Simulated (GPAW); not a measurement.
# Anisotropy of ZnCr2S4 (Kalininite)

Aim: the anisotropy of ZnCr2S4 (Kalininite) from the Kohn–Sham states of one collinear run.

Method: PBE with U = 3.5 eV on Cr d; plane waves with GPAW's PAW setups, scalar-relativistic, in GPAW 26.7.0.

This is a report of a sequence of runs, with most program output left out.

### 1. The structure

Symmetry: Fd-3m, No. 227, cubic system. Conventional cell: a = 9.986 Å, b = 9.986 Å, c = 9.986 Å, α = 90.00°, β = 90.00°, γ = 90.00°. Nearest to Zn lie 4 S at 2.32 Å. Nearest to Cr lie 6 S at 2.41 Å. S has 1 Zn at 2.32 Å and 3 Cr at 2.41 Å nearest. Farther neighbours and most contacts between anions are not listed.

### 2. The magnetic state

All later steps read the density of this run. A Hubbard term is added for the open shell, at a value in common use.

The input, order1.py:

```python
import json
import numpy as np
from ase import Atoms
from ase.parallel import paropen, parprint
from gpaw import GPAW

atoms = Atoms(['Zn', 'Zn', 'Cr', 'Cr', 'Cr', 'Cr', 'S', 'S', 'S', 'S', 'S', 'S', 'S', 'S'],
    cell=[[0.0, 4.993, 4.993],
         [4.993, 0.0, 4.993],
         [4.993, 4.993, 0.0]],
    scaled_positions=[[0.0, 0.0, 0.0],
         [0.25, 0.25, 0.25],
         [0.625, 0.625, 0.625],
         [0.125, 0.625, 0.625],
         [0.625, 0.625, 0.125],
         [0.625, 0.125, 0.625],
         [0.3842, 0.3842, 0.3842],
         [0.4026, 0.8658, 0.8658],
         [0.3842, 0.3842, 0.8474],
         [0.8658, 0.4026, 0.8658],
         [0.8474, 0.3842, 0.3842],
         [0.8658, 0.8658, 0.8658],
         [0.3842, 0.8474, 0.3842],
         [0.8658, 0.8658, 0.4026]],
    pbc=True,
    magmoms=[0.0, 0.0, 3.0, 3.0, 3.0, 3.0, 0.0, 0.0, 0.0, 0.0, 0.0, 0.0, 0.0, 0.0])
atoms.calc = GPAW(mode={'name': 'pw', 'ecut': 550},
    xc='PBE',
    kpts={'size': (4, 4, 4), 'gamma': True},
    occupations={'name': 'fermi-dirac', 'width': 0.1},
    convergence={'density': 1e-05, 'energy': 1e-05},
    maxiter=200,
    setups={'Cr': ':d,3.5'},
    symmetry={'tolerance': 1e-4},
    txt='order1.txt')
e = atoms.get_potential_energy(force_consistent=True)
res = {'free_energy': e, 'energy_sigma0': atoms.get_potential_energy(), 'fermi_energy': atoms.calc.get_fermi_level()}
res['moments'] = atoms.get_magnetic_moments().tolist()
res['total'] = atoms.get_magnetic_moment()
parprint('site moments (muB):', np.round(res['moments'], 3))
parprint(f"total moment: {res['total']:.3f} muB")
parprint(f'free energy: {e:.6f} eV')
atoms.calc.write('order1.gpw')
with paropen('results.json', 'w') as f:
    json.dump(res, f)
```

Started as:

```bash
$ OMP_NUM_THREADS=1 mpirun -n 4 gpaw python order1.py > order1.log
```

Wall time 2.4 min (4 MPI ranks of Arm Neoverse V1, shared host); peak memory 1.6 GiB; 9.7 min of CPU time.

Spin moment in the augmentation sphere by atom:

| atom | spin moment in the augmentation sphere (μB) |
| --- | --- |
| Zn1 | 0.01 |
| Zn2 | 0.01 |
| Cr3 | 3.03 |
| Cr4 | 3.03 |
| Cr5 | 3.03 |
| Cr6 | 3.03 |
| S7 | -0.10 |
| S8 | -0.10 |
| S9 | -0.10 |
| S10 | -0.10 |
| S11 | -0.10 |
| S12 | -0.10 |
| S13 | -0.10 |
| S14 | -0.10 |

Read from the output:

```yaml
magnetization: 12.00 μB
final_state: ferromagnetic
```

After 26 cycles the largest moment stands at 3.03 μB.

### 3. Non-self-consistent run

The steps that follow sum over empty states, which the ground-state run does not converge; 110 states a spin are converged here at the frozen density and written with their wave functions.

It starts from the saved density of the lowest of the states tried.

The input, nscf.py:

```python
from gpaw import GPAW

calc = GPAW('order1.gpw').fixed_density(
    kpts={'size': (4, 4, 4), 'gamma': True},
    nbands=114,
    convergence={'bands': 110, 'eigenstates': 1e-9},
    eigensolver='ppcg',
    parallel={'domain': 1},
    txt='nscf.txt')
calc.write('nscf.gpw', mode='all')
```

Started as:

```bash
$ OMP_NUM_THREADS=1 mpirun -n 4 gpaw python nscf.py > nscf.log
```

Elapsed: 14 min, on 4 MPI ranks; peak memory 1.9 GiB.

### 4. Easy axis by the force theorem

Spin–orbit coupling is added in the basis of the saved states for each direction of the moments. The change in the band energy is the anisotropy energy, with no new self-consistent run.

The input, anisotropy.py:

```python
import json
import numpy as np
from ase.parallel import paropen, parprint
from gpaw import GPAW
from gpaw.spinorbit import soc_eigenstates

calc = GPAW('nscf.gpw')
angles = [[0.0, -180.0], [54.7356, 45.0], [90.0, 45.0]]  # theta, phi in degrees
res = {'rows': []}
for scale in [1.0]:
    e0 = None
    for theta, phi in angles:
        soc = soc_eigenstates(calc, n2=110, scale=scale, theta=theta, phi=phi)
        e = soc.calculate_band_energy()
        e0 = e if e0 is None else e0
        orbital = soc.get_orbital_magnetic_moments()
        res['rows'].append([scale, theta, phi, 1000 * (e - e0), orbital.tolist()])
        parprint(f'scale {scale} theta {theta:6.1f} phi {phi:6.1f}  dE = {1000 * (e - e0):9.4f} meV  |L| =', np.round(np.linalg.norm(orbital, axis=1), 4))
with paropen('results.json', 'w') as f:
    json.dump(res, f)
```

Started as:

```bash
$ OMP_NUM_THREADS=1 mpirun -n 4 gpaw python anisotropy.py > anisotropy.log
```

The job ended after 11 s (4 MPI ranks; peak memory 1.4 GiB; 42 s of CPU time).

Directions, in the order of the table (indices of the conventional cell): [001]; [111]; [110].

Theta from the Cartesian z axis, phi from x; spin up lies along the direction. Anisotropy, by row:

```
spin-orbit scale  theta (degrees)  phi (degrees)  band energy less the first direction's (meV a cell)  orbital moment of atom 3 along the direction (μB)  sum of orbital moments along the direction (μB a cell)
               1                0           -180                                                    0                                          -0.001633                                               -0.004498
               1            54.74             45                                                    0                                          -0.003399                                               -0.004498
               1               90             45                                                    0                                          -0.002515                                               -0.004497
```

### 5. Results

| Quantity | Value |
| --- | --- |
| state | ferromagnetic |
| largest site moment | 3.03 μB |
| spread of the directions' energies | 0 meV a cell |

**Reading.** About the ferromagnetic state the directions differ by 0 meV a cell. So small a difference was not tested against the mesh, and no easy axis is named.

[Logs and program files are shortened in this print: banners, set-up blocks, solver, clock and traceback lines can be left out without a mark of their own.]

[Logs are printed without paths, hosts, clocks, repeated set-up lines and the standing remarks that a program may print on its own settings, such as how far it seeks lower states.]

[Hosts, paths, dates, database ids (printed as entryN), source tags and the programs' standing remarks are cut or masked in the printed files.]

[Where a cell is said to come from a database of computed structures, the database is the Materials Project.]
